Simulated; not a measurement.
# V_Br (site 2) (−1) in a 72-atom cell of BaBr2 (Pnma)

Aim: the structure, spin and electronic states of V_Br (site 2) in BaBr2 (Pnma) with charge −1. The model is a cell of 72 host atoms with 1 Br taken out.

Program: an electronic-structure code. Level of theory: plane-wave PAW DFT, PBEsol; relaxation and single points of a defect supercell at fixed charge in a uniform background. Results are calculated unless marked as measured.

### 1. Set-up

The cell holds 71 atoms: 24 Ba and 47 Br. Cell: a = 16.302 Å, b = 14.718 Å, c = 9.828 Å, α = 90.0°, β = 90.0°, γ = 90.0°. It derives from BaBr2 (space group Pnma). Nearest the centre at fractional (0.514, 0.417, 0.169): Ba49 at 3.34 Å, Ba2 at 3.36 Å, Ba14 at 3.36 Å, Ba40 at 3.71 Å, Ba52 at 3.71 Å, Br45 at 3.76 Å, Br56 at 3.76 Å, Br11 at 3.81 Å. The cell carries charge −1.

Coordinates:

```xyz
71
Lattice="16.3018 0.0000 0.0000 0.0000 14.7176 0.0000 0.0000 0.0000 9.8277" Properties=species:S:1:pos:R:3 pbc="T T T"
Ba    2.0172    1.2265    8.6719
Ba    6.1337    3.6794    1.1558
Ba    6.0927    1.2265    6.0697
Ba    2.0582    3.6794    3.7580
Br    0.2272    1.2265    1.6626
Br    7.9237    3.6794    8.1651
Br    4.3027    1.2265    3.2512
Br    3.8482    3.6794    6.5765
Br    2.9101    3.6794    0.6902
Br    5.2408    1.2265    9.1375
Br    6.9855    3.6794    4.2237
Br    1.1654    1.2265    5.6041
Ba    2.0172    6.1323    8.6719
Ba    6.1337    8.5853    1.1558
Ba    6.0927    6.1323    6.0697
Ba    2.0582    8.5853    3.7580
Br    0.2272    6.1323    1.6626
Br    7.9237    8.5853    8.1651
Br    4.3027    6.1323    3.2512
Br    3.8482    8.5853    6.5765
Br    2.9101    8.5853    0.6902
Br    5.2408    6.1323    9.1375
Br    6.9855    8.5853    4.2237
Br    1.1654    6.1323    5.6041
Ba    2.0172   11.0382    8.6719
Ba    6.1337   13.4911    1.1558
Ba    6.0927   11.0382    6.0697
Ba    2.0582   13.4911    3.7580
Br    0.2272   11.0382    1.6626
Br    7.9237   13.4911    8.1651
Br    4.3027   11.0382    3.2512
Br    3.8482   13.4911    6.5765
Br    2.9101   13.4911    0.6902
Br    5.2408   11.0382    9.1375
Br    6.9855   13.4911    4.2237
Br    1.1654   11.0382    5.6041
Ba   10.1681    1.2265    8.6719
Ba   14.2845    3.6794    1.1558
Ba   14.2435    1.2265    6.0697
Ba   10.2091    3.6794    3.7580
Br    8.3781    1.2265    1.6626
Br   16.0745    3.6794    8.1651
Br   12.4535    1.2265    3.2512
Br   11.9991    3.6794    6.5765
Br   11.0609    3.6794    0.6902
Br   13.3917    1.2265    9.1375
Br   15.1364    3.6794    4.2237
Br    9.3163    1.2265    5.6041
Ba   10.1681    6.1323    8.6719
Ba   14.2845    8.5853    1.1558
Ba   14.2435    6.1323    6.0697
Ba   10.2091    8.5853    3.7580
Br   16.0745    8.5853    8.1651
Br   12.4535    6.1323    3.2512
Br   11.9991    8.5853    6.5765
Br   11.0609    8.5853    0.6902
Br   13.3917    6.1323    9.1375
Br   15.1364    8.5853    4.2237
Br    9.3163    6.1323    5.6041
Ba   10.1681   11.0382    8.6719
Ba   14.2845   13.4911    1.1558
Ba   14.2435   11.0382    6.0697
Ba   10.2091   13.4911    3.7580
Br    8.3781   11.0382    1.6626
Br   16.0745   13.4911    8.1651
Br   12.4535   11.0382    3.2512
Br   11.9991   13.4911    6.5765
Br   11.0609   13.4911    0.6902
Br   13.3917   11.0382    9.1375
Br   15.1364   13.4911    4.2237
Br    9.3163   11.0382    5.6041
```

Known beforehand: the electronic dielectric constant, (3.83, 3.85, 3.88), and the static one, (11.30, 10.17, 11.19), from a response run on this crystal (DFPT, PBEsol) at that run's own cell.

The cell's shortest repeat is 9.8 Å.

### 2. Relaxing the atoms, PBEsol

Random displacements of about 0.05 Å break the site symmetry at the start, so that the relaxation can reach a distorted minimum if there is one. Forces are taken at one point at (¼, ¼, ¼). The cell holds 1 electron more than the neutral one, with a uniform background that keeps it neutral on the whole.

Contents of qm1.relax/input.yaml:

```yaml
crystal:
  lattice:
    - [8.1508802, 0.0, 0.0]
    - [0.0, 4.90586537, 0.0]
    - [0.0, 0.0, 9.8277446]
  atoms:
    - { symbol: Ba, position: [0.24748418, 0.25, 0.88239027] }
    - { symbol: Ba, position: [0.75251582, 0.75, 0.11760973] }
    - { symbol: Ba, position: [0.74748418, 0.25, 0.61760973] }
    - { symbol: Ba, position: [0.25251582, 0.75, 0.38239027] }
    - { symbol: Br, position: [0.02787749, 0.25, 0.16917777] }
    - { symbol: Br, position: [0.97212251, 0.75, 0.83082223] }
    - { symbol: Br, position: [0.52787749, 0.25, 0.33082223] }
    - { symbol: Br, position: [0.47212251, 0.75, 0.66917777] }
    - { symbol: Br, position: [0.35702433, 0.75, 0.07022943] }
    - { symbol: Br, position: [0.64297567, 0.25, 0.92977057] }
    - { symbol: Br, position: [0.85702433, 0.75, 0.42977057] }
    - { symbol: Br, position: [0.14297567, 0.25, 0.57022943] }
  supercell: [2, 3, 1]
  defects: [{ vacancy: 52 }]
total_charge: -1
basis:
  ecutwfc: 420
  xc_grid: 2
hamiltonian:
  xc: pbesol
  pseudopotentials: { kind: paw, paw: { folder: soft_1 }, xc_functional: pbe }
kpoints:
  mp_grid: { grid: [1, 1, 1], shift: [0.25, 0.25, 0.25] }
scf:
  occupations: { method: fixed }
  max_iter: 100
output:
  forces: true
  charged_corrections: { epsilon: [3.83, 3.85, 3.88], static_epsilon: [11.3, 10.17, 11.19] }
relax:
  f_tol: 0.02
  max_steps: 80
  random_displacement: { amplitude: 0.05, seed: 1332 }
checkpoint:
  write: "../qm1.relax.run"
  compress: false
  write_wavefunctions: true
  write_every: 100000
```

Run with:

```
$ dft run input.yaml --threads 8 --pin off --max-ram 15073MiB --backend cpu --events-out ev --progress --plain --runs-dir out
```

Numbers of over 12 decimals in the logs are rounded to 6 here.

What it wrote:

```text
[... repeated set-up lines and file paths are left out, and long positions are rounded to six places ...]
Engine: dft, aarch64-unknown-linux-gnu
Pseudopotentials: kind: paw
Pseudopotential: Ba, paw, valence charge 10, recommended cutoff 420 eV (normal), soft_1/Ba.paw
Pseudopotential: Br, paw, valence charge 7, recommended cutoff 420 eV (normal), soft_1/Br.paw
Functional definition: PBEsol
  exchange = pbesol_x
  correlation = pbesol_c
Crystal: 71 atoms, lattice volume = 2357.899 Å³
Basis set: ecut = 420 eV, 46151 PW (Γ), exchange–correlation on 240×200×144 points (8 copies of the dense FFT grid, shifted against one another)
Bands: 356, of which v1, the nominal top of the filled ones, is band 285 counted from 1 (284 counted from 0)
Symmetry: 1 space group operations
k-points: 1
Non-local potential: Ba, projectors of the file, l = 0: 3, l = 1: 2, l = 2: 2, l = 3: 2
Non-local potential: Br, projectors of the file, l = 0: 2, l = 1: 2, l = 2: 2
PAW form: soft (Blöchl's): semilocal exchange-correlation on the pseudo side does not see the compensation charge
PAW frozen core: Ba, regenerated for the run's functional, and the local potential with it (the file was generated under x = pbe(κ = 0.804, μ = 0.219515), c = pbe(β = 0.066725))
PAW frozen core: Br, regenerated for the run's functional, and the local potential with it (the file was generated under x = pbe(κ = 0.804, μ = 0.219515), c = pbe(β = 0.066725))
PAW one-centre angular grid: Ba, 194 points (default); XC on 64 Gauss nodes
PAW one-centre angular grid: Br, 110 points (default); XC on 64 Gauss nodes
Initial density: superposition of atomic densities (chi_scale 0.1, normalization cell, long waves kept (reshape's long-wave potential 0.24 eV rms))
Initial wavefunctions: pseudopotential atomic-orbital guess
Functional: x = pbesol(κ = 0.804, μ = 0.123457), c = pbesol(β = 0.046)
SCF iter   1: F=—  HF=-269501.907831 eV  |F-HF|=—  |Δ(HF+E_count)|=         —  Δρ=3.56e-2  dr2=8.75e1  ethr=3.10e-3  ⟨swp⟩=6.0  Hψ=1267  notcnv=0  defer=68
preconditioner: auto → Resta (q_TF=auto, 2.153 Å⁻¹)  ε∞=3.5  [insulator: Δε(μ)=1.036 eV  Ē_g=11.109 eV  n_scr=402 (ndim 8)  ℏωp=17.5 eV  f_vac=0.001  ε∞_Penn≈3.5]
SCF iter   2: F=—  HF=-269475.161607 eV  |F-HF|=—  |Δ(HF+E_count)|=    2.67e1  Δρ=1.29e-2  dr2=1.21e1  ethr=3.10e-3  ⟨swp⟩=4.0  Hψ=609  notcnv=0  defer=68
SCF iter   3: F=—  HF=-269470.532148 eV  |F-HF|=—  |Δ(HF+E_count)|=    4.63e0  Δρ=4.64e-3  dr2=1.12e0  ethr=2.12e-3  ⟨swp⟩=4.0  Hψ=820  notcnv=0  defer=69
SCF iter   4: F=—  HF=-269470.324180 eV  |F-HF|=—  |Δ(HF+E_count)|=   2.08e-1  Δρ=1.42e-3  dr2=4.31e-1  ethr=1.96e-4  ⟨swp⟩=4.0  Hψ=604  notcnv=0  defer=69
SCF iter   5: F=—  HF=-269470.268811 eV  |F-HF|=—  |Δ(HF+E_count)|=   5.54e-2  Δρ=6.89e-4  dr2=1.93e-2  ethr=7.56e-5  ⟨swp⟩=4.0  Hψ=445  notcnv=0  defer=69
SCF iter   6: F=—  HF=-269470.276711 eV  |F-HF|=—  |Δ(HF+E_count)|=   7.90e-3  Δρ=1.86e-4  dr2=6.39e-3  ethr=3.38e-6  ⟨swp⟩=3.0  Hψ=598  notcnv=0  defer=69
SCF iter   7: F=—  HF=-269470.276500 eV  |F-HF|=—  |Δ(HF+E_count)|=   2.11e-4  Δρ=8.48e-5  dr2=1.64e-3  ethr=1.12e-6  ⟨swp⟩=4.0  Hψ=509  notcnv=0  defer=69
SCF iter   8: F=—  HF=-269470.276478 eV  |F-HF|=—  |Δ(HF+E_count)|=   2.24e-5  Δρ=3.74e-5  dr2=2.63e-4  ethr=2.88e-7  ⟨swp⟩=2.0  Hψ=291  notcnv=0  defer=69
SCF iter   9: F=-269470.276478 eV  HF=-269470.276478 eV  |F-HF|=3.35e-7  |Δ(HF+E_count)|=   5.23e-7  Δρ=6.97e-6  dr2=3.37e-6  ethr=1.75e-9  ⟨swp⟩=5.0  Hψ=1161  notcnv=0
SCF 1 converged in 9 iterations: F = -269470.276478 eV  dr2 = 3.37e-6
  greatest PAW one-centre occupation: 0.955 electrons in one spin orbital (limit 2), on the Ba atom at site 26 (counted from 0), in its partial waves of l = 0
relax step   1: F+E_penalty+E_count = -269470.27647782 eV  Δ(F+E_penalty+E_count) = +0.000e0 eV  max|allowed force component| = 4.045e-1 eV/Å  Δτ_max = 0.0000 Å  (9 SCF iters, dr2 threshold 1.00e-5 eV, accepted)
[... the SCF cycles and remarks between the steps are left out from here to the last step ...]
relax step   2: F+E_penalty+E_count = -269470.61992257 eV  Δ(F+E_penalty+E_count) = -3.434e-1 eV  max|allowed force component| = 1.703e-1 eV/Å  Δτ_max = 0.1409 Å  (6 SCF iters, dr2 threshold 1.02e-5 eV, accepted)
relax step   3: F+E_penalty+E_count = -269470.68701877 eV  Δ(F+E_penalty+E_count) = -6.710e-2 eV  max|allowed force component| = 4.728e-2 eV/Å  Δτ_max = 0.2000 Å  (6 SCF iters, dr2 threshold 1.81e-6 eV, accepted)
relax step   4: F+E_penalty+E_count = -269470.69795838 eV  Δ(F+E_penalty+E_count) = -1.094e-2 eV  max|allowed force component| = 3.756e-2 eV/Å  Δτ_max = 0.0606 Å  (7 SCF iters, accepted)
SCF iter   1: F=—  HF=-269470.707759 eV  |F-HF|=—  |Δ(HF+E_count)|=         —  Δρ=5.12e-4  dr2=1.87e-2  ethr=1.41e-5  ⟨swp⟩=6.0  Hψ=759  notcnv=0  defer=69
SCF iter   2: F=—  HF=-269470.703414 eV  |F-HF|=—  |Δ(HF+E_count)|=   4.34e-3  Δρ=2.26e-4  dr2=2.67e-3  ethr=3.28e-6  ⟨swp⟩=2.0  Hψ=530  notcnv=0  defer=69
SCF iter   3: F=—  HF=-269470.702740 eV  |F-HF|=—  |Δ(HF+E_count)|=   6.74e-4  Δρ=6.16e-5  dr2=1.33e-4  ethr=4.69e-7  ⟨swp⟩=3.0  Hψ=503  notcnv=0  defer=65
SCF iter   4: F=—  HF=-269470.702699 eV  |F-HF|=—  |Δ(HF+E_count)|=   4.10e-5  Δρ=1.32e-5  dr2=8.91e-6  ethr=2.33e-8  ⟨swp⟩=2.0  Hψ=554  notcnv=0  defer=64
SCF iter   5: F=—  HF=-269470.701993 eV  |F-HF|=—  |Δ(HF+E_count)|=   7.05e-4  Δρ=3.84e-6  dr2=6.37e-7  ethr=1.56e-9  ⟨swp⟩=2.0  Hψ=554  notcnv=0  defer=64
SCF iter   6: F=-269470.701994 eV  HF=-269470.701994 eV  |F-HF|=1.14e-8  |Δ(HF+E_count)|=   3.16e-7  Δρ=9.04e-7  dr2=3.71e-8  ethr=1.75e-11  ⟨swp⟩=6.0  Hψ=1146  notcnv=0
SCF 5 converged in 6 iterations: F = -269470.701994 eV  dr2 = 3.71e-8
relax step   5: F+E_penalty+E_count = -269470.70199368 eV  Δ(F+E_penalty+E_count) = -4.035e-3 eV  max|allowed force component| = 1.639e-2 eV/Å  Δτ_max = 0.0427 Å  (6 SCF iters, accepted)
NSCF: frozen V_eff on 1 k-points
the band table was solved once a step of the walk had ended and its energy, with any forces and stress, was formed, with the checks that follow a solve (1699 applications of the Hamiltonian). They found nothing against the state; [...]
SCF converged after 6 iterations
Free energy (F): -269470.701994 eV
Harris-Foulkes:  -269470.701994 eV  (|F-HF|=1.14e-8)
Internal energy: -269470.701994 eV  (E = F + TS)
E sigma→0 (E₀):  -269470.701994 eV
Fermi energy:    8.312150 eV
--- Per-component energies (eV) ---
  E_band       = -1890.761295
  E_kinetic    = 10050.594602
  E_local      = -16079.175152  (includes V_loc(G=0)·N_el)
  E_nonlocal   = 4705.036535
  E_hartree    = 4481.745476
  E_xc         = -13916.071747
  E_vxc        = -8250.587786  (∫ρ·V_xc dr)
  E_paw        = -229285.304133  (= ΣΔE_a)
  E_vpaw       = -1280.121379  (= ΣTr[D̂ρ^β])
  E_aug_tail   = -0.000116  (compensation charges beyond the density's cutoff)
  E_ewald      = -29435.498692
  E_core_change = 7.971233  (= ΣΔE_core)
  E_smearing   = -0.000000  (= −TS)
  E_closure    = -0.000000  (closes the sum)
  E_deformation_potential = -12.658278  (in the stress; not in F)
  Σ components = -269470.701994   (vs F -269470.701994, Δ=0.00e0)
--- Forces (eV/Å), atoms counted from 1 ---
  atom   1  Ba    -0.00889336    -0.00053899    -0.00313777
  atom   2  Ba     0.01136279     0.00607689     0.01029665
  [... 8 atoms left out ...]
  atom  11  Br    -0.00864609    -0.00152958     0.00253720
  [... 2 atoms left out ...]
  atom  14  Ba     0.01048610    -0.00237577     0.00832308
  [... 7 atoms left out ...]
  atom  22  Br    -0.00869563    -0.00289582    -0.00003023
  atom  23  Br    -0.00472592     0.00131973     0.00311346
  [... 16 atoms left out ...]
  atom  40  Ba     0.00721325     0.00427318     0.00225338
  [... 4 atoms left out ...]
  atom  45  Br    -0.00109489    -0.00377500     0.00171077
  [... 3 atoms left out ...]
  atom  49  Ba     0.00928154     0.00245398    -0.01219349
  [... 2 atoms left out ...]
  atom  52  Ba     0.00499310    -0.00295426     0.00654034
  [... 3 atoms left out ...]
  atom  56  Br    -0.00205518     0.00303296     0.00473632
  [... 15 atoms left out ...]
  max |Σ_I F_I| component: 8.46e-5 eV/Å
--- Charged-cell corrections in eV (Makov–Payne, q = -1.000 e, ε = [11.300, 10.170, 11.190]) ---
  F (periodic)     = -269470.701994  (uncorrected; the corrections below are reported, never added to it)
  E_corr1          = +0.129726  (monopole, q²α_M/2ε̄L, of the cell on which ε is isotropic)
  F Makov-Payne    = -269470.572268  (F + E_corr1; no measured alignment; for a localised charge, not one spread in a band: unchecked)
  no potential alignment in this run, which stands beside a crystal: run the host's input off dft write-host-input, and read the two finished runs by dft place-levels (neither reads a slab, a wire or a sheet, whose cell leaves a vacuum)
--- Band table (eV) ---
  k-point 0: bands = ["-21.4423", "-21.4372", "-21.4250", "-21.4235", [... 348 left out ...] "10.5691", "10.5885", "10.6111", "10.6307"]
--- Relaxed structure (5 steps of the walk, 5 accepted, 0 SCFs on fresh bases) ---
  F+E_penalty+E_count = -269470.70199368 eV   max|allowed force component| = 1.639e-2 eV/Å
  atoms:
    - { symbol: Ba, position: [0.124284, 0.085127, 0.884447] }
    - { symbol: Ba, position: [0.381923, 0.254950, 0.116742] }
    [... 8 atoms left out ...]
    - { symbol: Br, position: [0.428083, 0.248388, 0.429500] }
    [... 2 atoms left out ...]
    - { symbol: Ba, position: [0.382051, 0.578785, 0.116673] }
    [... 7 atoms left out ...]
    - { symbol: Br, position: [0.323611, 0.417066, 0.921910] }
    - { symbol: Br, position: [0.427951, 0.586011, 0.429651] }
    [... 16 atoms left out ...]
    - { symbol: Ba, position: [0.624337, 0.255142, 0.381245] }
    [... 4 atoms left out ...]
    - { symbol: Br, position: [0.678088, 0.246556, 0.071390] }
    [... 3 atoms left out ...]
    - { symbol: Ba, position: [0.612111, 0.416913, 0.907147] }
    [... 2 atoms left out ...]
    - { symbol: Ba, position: [0.624470, 0.579239, 0.381211] }
    [... 3 atoms left out ...]
    - { symbol: Br, position: [0.678056, 0.587356, 0.070958] }
    [... 15 atoms left out ...]
```

The job ended after 2.2 min (8 threads of Arm Neoverse V1, shared host; peak memory 4.4 GiB).

Relaxation path:

```csv
step,energy less that of the first step (eV),largest force component (eV/Å)
1,0.0000,0.4045
2,-0.3434,0.1703
3,-0.4105,0.0473
4,-0.4215,0.0376
5,-0.4255,0.0164
```

The atoms that moved most (Å, from the sites as typed, ahead of the random displacement, the mean shift of all atoms taken out):

```csv
atom,dx,dy,dz,length
Ba49,-0.192,-0.003,0.242,0.309
Br59,0.033,0.001,0.127,0.132
Ba14,0.092,-0.074,-0.011,0.119
Ba2,0.090,0.066,-0.010,0.112
Br57,-0.087,-0.001,0.031,0.092
Br6,-0.003,-0.086,-0.030,0.091
Br18,-0.004,0.086,-0.028,0.091
Br22,0.033,-0.001,-0.079,0.085
```

The largest force component ends at 0.0164 eV/Å, within the tolerance of 0.02 eV/Å. The energy fell by 0.43 eV, counted from the randomly displaced start.

Neighbours of the ideal centre at the end:

```csv
atom,distance (Å)
Ba49,3.032
Ba2,3.250
Ba14,3.253
Ba40,3.638
Ba52,3.649
Br45,3.788
Br56,3.795
Br11,3.826
Br23,3.838
```

(Continued in part 2 of 2.)

[Logs are printed without paths, hosts, clocks, repeated set-up lines and the standing remarks that a program may print on its own settings, such as how far it seeks lower states.]

[Hosts, paths, dates, database ids (printed as entryN), source tags and the programs' standing remarks are cut or masked in the printed files.]

[A defect's name tells the site on which it was built; relaxed atoms can leave that site.]

[For some hosts the program warned that the k-mesh of the response run may be too coarse for force constants and the static dielectric constant; such warnings are not shown here.]
